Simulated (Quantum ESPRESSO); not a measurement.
# SrO: band edges, effective masses and transport, part 3 of 4

Wanted: the gap, valleys, effective masses and constant-relaxation-time transport of SrO.

Quantum ESPRESSO 7.5; DFT PBE, scalar-relativistic, plane waves, PseudoDojo norm-conserving pseudopotentials, table sr-pbe-0.4.1-standard.

So far, gap on the ground-state mesh (eV): step 2 (a first look on a coarse mesh) 3.32; step 3 (ground state) 3.32.

The database entry behind the starting cell differs from later determinations by our own check (about 0.5 % short), so it need not match the best structure at ambient conditions.

## 4. Bands over the whole zone

Transport needs the bands over the whole zone. They are solved at fixed density on 22×22×22 points, with empty bands.

The input, nscf.in:

```
&CONTROL
  verbosity = 'high'
  calculation = 'nscf'
  prefix      = 'x'
  outdir      = './tmp'
  pseudo_dir  = './pseudo'
/
&SYSTEM
  nbnd = 16
  ibrav       = 0
  nat         = 2
  ntyp        = 2
  ecutwfc     = 84.0
  occupations = 'fixed'
/
&ELECTRONS
  diago_full_acc = .true.
  diago_thr_init = 1.0d-9
  conv_thr         = 1.0d-12
  mixing_beta      = 0.7
  electron_maxstep = 100
/
ATOMIC_SPECIES
 Sr     87.6200  Sr.upf
 O      15.9990  O.upf
CELL_PARAMETERS angstrom
     0.000000000    2.566300000    2.566300000
     2.566300000    0.000000000    2.566300000
     2.566300000    2.566300000    0.000000000
ATOMIC_POSITIONS crystal
 Sr     0.500000000   0.500000000   0.500000000
 O      0.000000000   0.000000000   0.000000000
K_POINTS automatic
 22 22 22 0 0 0
```

Run with:

```console
$ OMP_NUM_THREADS=1 mpirun -n 4 pw.x -nk 4 -in nscf.in > nscf.out
```

The program printed:

```text
[banner, memory and clock lines left out]
Program PWSCF v.7.5

     Atomic positions and unit cell read from directory:
     ./tmp/x.save/

     Message from routine setup:
     using ibrav=0 with symmetry is DISCOURAGED, use correct ibrav instead

     G-vector sticks info

     bravais-lattice index     =            0
     lattice parameter (alat)  =       6.8584  a.u.
     unit-cell volume          =     228.1124 (a.u.)^3
     number of atoms/cell      =            2
     number of atomic types    =            2
     number of electrons       =        16.00
     number of Kohn-Sham states=           16
     kinetic-energy cutoff     =      84.0000  Ry
     charge density cutoff     =     336.0000  Ry
     Exchange-correlation= PBE
                           (   1   4   3   4   0   0   0)

     celldm(1)=   6.858376  celldm(2)=   0.000000  celldm(3)=   0.000000
     celldm(4)=   0.000000  celldm(5)=   0.000000  celldm(6)=   0.000000

     crystal axes: (cart. coord. in units of alat)
               a(1) = (   0.000000   0.707107   0.707107 )
               a(2) = (   0.707107   0.000000   0.707107 )
               a(3) = (   0.707107   0.707107   0.000000 )

     reciprocal axes: (cart. coord. in units 2 pi/alat)
               b(1) = ( -0.707107  0.707107  0.707107 )
               b(2) = (  0.707107 -0.707107  0.707107 )
               b(3) = (  0.707107  0.707107 -0.707107 )

     PseudoPot. # 1 for Sr read from file:
     ./pseudo/Sr.upf
     Pseudo is Norm-conserving + core correction, Zval = 10.0
     Using radial grid of 1834 points,  6 beta functions with:
                l(1) =   0
                l(2) =   0
                l(3) =   1
                l(4) =   1
                l(5) =   2
                l(6) =   2

     PseudoPot. # 2 for O  read from file:
     ./pseudo/O.upf
     Pseudo is Norm-conserving + core correction, Zval =  6.0
     Using radial grid of  936 points,  5 beta functions with:
                l(1) =   0
                l(2) =   0
                l(3) =   1
                l(4) =   1
                l(5) =   2

     atomic species   valence    mass     pseudopotential
     Sr               10.00    87.62000     Sr( 1.00)
     O                 6.00    15.99900     O ( 1.00)

     48 Sym. Ops., with inversion, found

   Cartesian axes

     site n.     atom                  positions (alat units)
         1        Sr     tau(   1) = (   0.7071068   0.7071068   0.7071068  )
         2        O      tau(   2) = (   0.0000000   0.0000000   0.0000000  )

   Crystallographic axes

     site n.     atom                  positions (cryst. coord.)
         1        Sr     tau(   1) = (  0.5000000  0.5000000  0.5000000  )
         2        O      tau(   2) = (  0.0000000  0.0000000  0.0000000  )

     number of k points=   328
                       cart. coord. in units 2pi/alat
        k(    1) = (   0.0000000   0.0000000   0.0000000), wk =   0.0001878
        k(    2) = (   0.0321412   0.0321412  -0.0321412), wk =   0.0015026
        k(    3) = (   0.0642824   0.0642824  -0.0642824), wk =   0.0015026
        k(    4) = (   0.0964237   0.0964237  -0.0964237), wk =   0.0015026
        k(    5) = (   0.1285649   0.1285649  -0.1285649), wk =   0.0015026
        k(    6) = (   0.1607061   0.1607061  -0.1607061), wk =   0.0015026
        [...]

                       cryst. coord.
        k(    1) = (   0.0000000   0.0000000   0.0000000), wk =   0.0001878
        k(    2) = (   0.0000000   0.0000000   0.0454545), wk =   0.0015026
        k(    3) = (   0.0000000   0.0000000   0.0909091), wk =   0.0015026
        k(    4) = (  -0.0000000  -0.0000000   0.1363636), wk =   0.0015026
        k(    5) = (   0.0000000   0.0000000   0.1818182), wk =   0.0015026
        k(    6) = (  -0.0000000  -0.0000000   0.2272727), wk =   0.0015026
        [...]

     Dense  grid:    23589 G-vectors     FFT dimensions: (  45,  45,  45)

     Dynamical RAM for                 wfc:       0.72 MB

     Dynamical RAM for     wfc (w. buffer):       0.72 MB

     Dynamical RAM for           str. fact:       0.72 MB

     Dynamical RAM for           local pot:       0.00 MB

     Dynamical RAM for          nlocal pot:       1.40 MB

     Dynamical RAM for                qrad:       2.94 MB

     Dynamical RAM for          rho,v,vnew:       3.17 MB

     Dynamical RAM for           G-vectors:       1.53 MB

     Dynamical RAM for          h,s,v(r/c):       0.05 MB

     Dynamical RAM for          <psi|beta>:       0.01 MB

     Dynamical RAM for                 psi:       1.45 MB

     Dynamical RAM for                hpsi:       1.45 MB

     Dynamical RAM for      wfcinit/wfcrot:       1.45 MB

     The potential is recalculated from file :
     ./tmp/x.save/charge-density

     Starting wfcs are    9 randomized atomic wfcs +    7 random wfcs

     Band Structure Calculation
     Davidson diagonalization with overlap

     Computing kpt #:     1  of    82 on this pool

     Computing kpt #:     2  of    82 on this pool

     Computing kpt #:     3  of    82 on this pool

     Computing kpt #:     4  of    82 on this pool

     Computing kpt #:     5  of    82 on this pool

     Computing kpt #:     6  of    82 on this pool

     Computing kpt #:     7  of    82 on this pool

     Computing kpt #:     8  of    82 on this pool

     Computing kpt #:     9  of    82 on this pool

     Computing kpt #:    10  of    82 on this pool

     Computing kpt #:    11  of    82 on this pool

     Computing kpt #:    12  of    82 on this pool

     Computing kpt #:    13  of    82 on this pool

     Computing kpt #:    14  of    82 on this pool

     Computing kpt #:    15  of    82 on this pool

     Computing kpt #:    16  of    82 on this pool

[...]
Computing kpt #:    75  of    82 on this pool

     Computing kpt #:    76  of    82 on this pool

     Computing kpt #:    77  of    82 on this pool

     Computing kpt #:    78  of    82 on this pool

     Computing kpt #:    79  of    82 on this pool

     Computing kpt #:    80  of    82 on this pool

     Computing kpt #:    81  of    82 on this pool

     Computing kpt #:    82  of    82 on this pool

     ethr =  1.00E-09,  avg # of iterations = 29.2

     End of band structure calculation

          k = 0.0000 0.0000 0.0000 (  2975 PWs)   bands (ev):

   -24.2056  -6.9323  -5.8334  -5.8334  -5.8334   8.0943   8.0943   8.0943
    12.1529  14.3763  14.3763  14.3763  16.5605  16.5605  20.6063  31.3042

          k = 0.0321 0.0321-0.0321 (  2936 PWs)   bands (ev):

   -24.2028  -6.9948  -5.8352  -5.8352  -5.7780   8.0261   8.0668   8.0668
    12.2547  14.3472  14.4173  14.4173  16.6166  16.6166  20.7504  31.1051

          k = 0.0643 0.0643-0.0643 (  2957 PWs)   bands (ev):

   -24.1946  -7.1511  -5.8402  -5.8402  -5.6420   7.8403   7.9880   7.9880
    12.5400  14.2754  14.5387  14.5387  16.7803  16.7803  21.1610  30.5218

          k = 0.0964 0.0964-0.0964 (  2957 PWs)   bands (ev):

   -24.1816  -7.3523  -5.8480  -5.8480  -5.4731   7.5786   7.8682   7.8682
    12.9642  14.1974  14.7366  14.7366  17.0389  17.0389  21.7825  29.6705

     [... levels at further points cut ...]
          k =-0.7071 0.3214-0.0000 (  2992 PWs)   bands (ev):

   -24.0214  -7.6026  -6.5607  -6.4750  -5.2691   7.0027   7.6738   7.7029
    13.7614  14.5764  16.8011  19.3122  19.5073  20.9632  22.4520  23.0244

     highest occupied, lowest unoccupied level (ev):     8.0943   11.4139

     XML data file, pseudopotentials, collected wavefunctions
```

Elapsed: 22 s, on 4 MPI ranks of Intel Xeon 6975P-C (Granite Rapids), shared host; peak memory 0.08 GiB.

Numbers from this step:

- gap on the band mesh: 3.320 eV

## 5. Curvature at the band edges

Central differences along 13 directions give the curvature at each extremum. Two step lengths are used, which the caption names.

bands.in, as its differences from nscf.in of step 4:

```diff
@@ -2,3 +2,3 @@
   verbosity = 'high'
-  calculation = 'nscf'
+  calculation = 'bands'
   prefix      = 'x'
@@ -32,3 +32,12 @@
  O      0.000000000   0.000000000   0.000000000
-K_POINTS automatic
- 22 22 22 0 0 0
+K_POINTS crystal
+ 212
+   0.000000000 -0.500000000 -0.500000000 1
+   0.000000000 -0.483662427 -0.483662427 1
+   0.016337573 -0.500000000 -0.483662427 1
+   0.016337573 -0.483662427 -0.500000000 1
+   0.011552409 -0.488447591 -0.476895182 1
+  -0.011552409 -0.488447591 -0.500000000 1
+   0.011552409 -0.476895182 -0.488447591 1
+  -0.011552409 -0.500000000 -0.488447591 1
+      [... 204 more points cut here ...]
```

Run with:

```console
$ OMP_NUM_THREADS=1 mpirun -n 4 pw.x -nk 4 -in bands.in > bands.out
```

The program printed:

```text
[banner, memory and clock lines left out]
Program PWSCF v.7.5

     Atomic positions and unit cell read from directory:
     ./tmp/x.save/

     Message from routine setup:
     using ibrav=0 with symmetry is DISCOURAGED, use correct ibrav instead

     G-vector sticks info

     bravais-lattice index     =            0
     lattice parameter (alat)  =       6.8584  a.u.
     unit-cell volume          =     228.1124 (a.u.)^3
     number of atoms/cell      =            2
     number of atomic types    =            2
     number of electrons       =        16.00
     number of Kohn-Sham states=           16
     kinetic-energy cutoff     =      84.0000  Ry
     charge density cutoff     =     336.0000  Ry
     Exchange-correlation= PBE
                           (   1   4   3   4   0   0   0)

     celldm(1)=   6.858376  celldm(2)=   0.000000  celldm(3)=   0.000000
     celldm(4)=   0.000000  celldm(5)=   0.000000  celldm(6)=   0.000000

     crystal axes: (cart. coord. in units of alat)
               a(1) = (   0.000000   0.707107   0.707107 )
               a(2) = (   0.707107   0.000000   0.707107 )
               a(3) = (   0.707107   0.707107   0.000000 )

     reciprocal axes: (cart. coord. in units 2 pi/alat)
               b(1) = ( -0.707107  0.707107  0.707107 )
               b(2) = (  0.707107 -0.707107  0.707107 )
               b(3) = (  0.707107  0.707107 -0.707107 )

     PseudoPot. # 1 for Sr read from file:
     ./pseudo/Sr.upf
     Pseudo is Norm-conserving + core correction, Zval = 10.0
     Using radial grid of 1834 points,  6 beta functions with:
                l(1) =   0
                l(2) =   0
                l(3) =   1
                l(4) =   1
                l(5) =   2
                l(6) =   2

     PseudoPot. # 2 for O  read from file:
     ./pseudo/O.upf
     Pseudo is Norm-conserving + core correction, Zval =  6.0
     Using radial grid of  936 points,  5 beta functions with:
                l(1) =   0
                l(2) =   0
                l(3) =   1
                l(4) =   1
                l(5) =   2

     atomic species   valence    mass     pseudopotential
     Sr               10.00    87.62000     Sr( 1.00)
     O                 6.00    15.99900     O ( 1.00)

     48 Sym. Ops., with inversion, found

   Cartesian axes

     site n.     atom                  positions (alat units)
         1        Sr     tau(   1) = (   0.7071068   0.7071068   0.7071068  )
         2        O      tau(   2) = (   0.0000000   0.0000000   0.0000000  )

   Crystallographic axes

     site n.     atom                  positions (cryst. coord.)
         1        Sr     tau(   1) = (  0.5000000  0.5000000  0.5000000  )
         2        O      tau(   2) = (  0.0000000  0.0000000  0.0000000  )

     number of k points=   212
                       cart. coord. in units 2pi/alat
        k(    1) = (  -0.7071068   0.0000000   0.0000000), wk =   0.0094340
        k(    2) = (  -0.6840020  -0.0000000   0.0000000), wk =   0.0094340
        k(    3) = (  -0.7071068   0.0231048   0.0000000), wk =   0.0094340
        k(    4) = (  -0.7071068   0.0000000   0.0231048), wk =   0.0094340
        k(    5) = (  -0.6907692   0.0163376  -0.0000000), wk =   0.0094340
        k(    6) = (  -0.6907692  -0.0163376  -0.0000000), wk =   0.0094340
        [...]

                       cryst. coord.
        k(    1) = (   0.0000000  -0.5000000  -0.5000000), wk =   0.0094340
        k(    2) = (   0.0000000  -0.4836624  -0.4836624), wk =   0.0094340
        k(    3) = (   0.0163376  -0.5000000  -0.4836624), wk =   0.0094340
        k(    4) = (   0.0163376  -0.4836624  -0.5000000), wk =   0.0094340
        k(    5) = (   0.0115524  -0.4884476  -0.4768952), wk =   0.0094340
        k(    6) = (  -0.0115524  -0.4884476  -0.5000000), wk =   0.0094340
        [...]

     Dense  grid:    23589 G-vectors     FFT dimensions: (  45,  45,  45)

     Dynamical RAM for                 wfc:       0.72 MB

     Dynamical RAM for     wfc (w. buffer):       0.72 MB

     Dynamical RAM for           str. fact:       0.72 MB

     Dynamical RAM for           local pot:       0.00 MB

     Dynamical RAM for          nlocal pot:       1.40 MB

     Dynamical RAM for                qrad:       2.94 MB

     Dynamical RAM for          rho,v,vnew:       3.17 MB

     Dynamical RAM for           G-vectors:       1.53 MB

     Dynamical RAM for          h,s,v(r/c):       0.05 MB

     Dynamical RAM for          <psi|beta>:       0.01 MB

     Dynamical RAM for                 psi:       1.45 MB

     Dynamical RAM for                hpsi:       1.45 MB

     Dynamical RAM for      wfcinit/wfcrot:       1.45 MB

     The potential is recalculated from file :
     ./tmp/x.save/charge-density

     Starting wfcs are    9 randomized atomic wfcs +    7 random wfcs

     Band Structure Calculation
     Davidson diagonalization with overlap

     Computing kpt #:     1  of    53 on this pool

     Computing kpt #:     2  of    53 on this pool

     Computing kpt #:     3  of    53 on this pool

     Computing kpt #:     4  of    53 on this pool

     Computing kpt #:     5  of    53 on this pool

     Computing kpt #:     6  of    53 on this pool

     Computing kpt #:     7  of    53 on this pool

     Computing kpt #:     8  of    53 on this pool

     Computing kpt #:     9  of    53 on this pool

     Computing kpt #:    10  of    53 on this pool

     Computing kpt #:    11  of    53 on this pool

     Computing kpt #:    12  of    53 on this pool

     Computing kpt #:    13  of    53 on this pool

     Computing kpt #:    14  of    53 on this pool

     Computing kpt #:    15  of    53 on this pool

     Computing kpt #:    16  of    53 on this pool

[...]
Computing kpt #:    46  of    53 on this pool

     Computing kpt #:    47  of    53 on this pool

     Computing kpt #:    48  of    53 on this pool

     Computing kpt #:    49  of    53 on this pool

     Computing kpt #:    50  of    53 on this pool

     Computing kpt #:    51  of    53 on this pool

     Computing kpt #:    52  of    53 on this pool

     Computing kpt #:    53  of    53 on this pool

     ethr =  1.00E-09,  avg # of iterations = 38.3

     End of band structure calculation

          k =-0.7071 0.0000 0.0000 (  2954 PWs)   bands (ev):

   -24.0231  -6.9095  -6.8102  -6.2068  -6.2068   7.6978   8.0199   8.0199
    11.4139  15.9950  18.3717  18.4763  19.2961  19.2961  21.9217  24.5695

          k =-0.6840-0.0000 0.0000 (  2958 PWs)   bands (ev):

   -24.0236  -6.9788  -6.7361  -6.2058  -6.2058   7.6879   8.0192   8.0192
    11.4189  15.9847  18.3653  18.4754  19.2800  19.2800  21.9577  24.5827

          k =-0.7071 0.0231 0.0000 (  2958 PWs)   bands (ev):

   -24.0231  -6.9258  -6.8087  -6.2085  -6.1879   7.6972   8.0078   8.0160
    11.4291  16.0064  18.3810  18.3829  19.2963  19.3847  21.9075  24.5601

          k =-0.7071 0.0000 0.0231 (  2958 PWs)   bands (ev):

   -24.0231  -6.9258  -6.8087  -6.2085  -6.1879   7.6972   8.0078   8.0160
    11.4291  16.0064  18.3810  18.3829  19.2963  19.3847  21.9075  24.5601

     [... levels at further points cut ...]
          k =-0.6804-0.0267-0.0267 (  2969 PWs)   bands (ev):

   -24.0237  -7.0210  -6.7319  -6.2029  -6.1625   7.6831   7.9909   8.0047
    11.4611  16.0115  18.2602  18.3876  19.2514  19.5015  21.9309  24.5973

     XML data file, pseudopotentials, collected wavefunctions
```

Elapsed: 16 s, on 4 MPI ranks; peak memory 0.08 GiB.

This step gave:

| Quantity | Value |
| --- | --- |
| gap | 3.320 eV |
| least direct gap at the extrema | 3.394 eV |

Principal masses from central differences at 0.008 and 0.03 1/Å; none where several bands meet, where no mass tensor could be fitted or where the gap at the point is too small for a parabola; 0.04 and 0.08 1/Å away from Γ, extrapolated to zero step, since the plane-wave count jumps with k. Band extrema:

```csv
band,point,k1,k2,k3,valleys in the zone,degeneracy,E - E_VBM (eV),direct gap there (eV),m1 (m_e),m2 (m_e),m3 (m_e),DOS mass of one valley (m_e),conductivity mass (m_e),non-parabolicity (1/eV)
conduction,X,0,0.5,0.5,3,1,3.32,3.394,0.398,0.398,1.22,0.578,0.514,-
conduction,Γ,0,0,0,1,1,4.059,4.059,0.341,0.341,0.341,0.341,0.341,-
valence,Γ,0,0,0,1,3,0,4.059,-,-,-,-,-,-
valence,X,0,0.5,0.5,3,2,-0.0744,3.394,-,-,-,-,-,-
```

Cartesian directions of the cell. Directional masses, by row:

```csv
band,point,branch from the edge,offset from the edge (eV),m along 100 (m_e),m along 010 (m_e),m along 001 (m_e),m along 110 (m_e),m along 101 (m_e),m along 011 (m_e),m along 111 (m_e)
conduction,X,1,0,1.22,0.398,0.398,0.601,0.601,0.398,0.514
conduction,Γ,1,0,0.341,0.341,0.341,0.341,0.341,0.341,0.341
valence,Γ,1,0,4.28,4.28,4.28,4.25,4.25,4.25,1.28
valence,Γ,2,0,4.28,4.28,4.28,0.944,0.944,0.944,1.28
valence,Γ,3,0,0.327,0.327,0.327,0.444,0.444,0.444,0.512
valence,X,1,0,8.62,1.56,1.56,2.65,2.65,1.13,1.6
valence,X,2,0,8.62,0.501,0.501,0.948,0.948,0.571,0.829
```

Band alignment, in eV, zero at the valence-band maximum:

```csv
,energy (eV)
conduction X,3.32
conduction Γ,4.06
valence Γ,0.00
valence Γ,0.00
valence Γ,0.00
valence X,-0.07
valence X,-0.07
```

The refined gap is 3.320 eV, within a few meV of the value on the ground-state mesh. The valence top is threefold here, which spin–orbit coupling would split.

(Part 3 of 4 ends here.)

[Launcher and loader lines and one remark on files are left out of these logs.]

[Logs are printed without paths, hosts, clocks, repeated set-up lines and the standing remarks that a program may print on its own settings, such as how far it seeks lower states.]

[Hosts, paths, dates, database ids (printed as entryN), source tags and the programs' standing remarks are cut or masked in the printed files.]
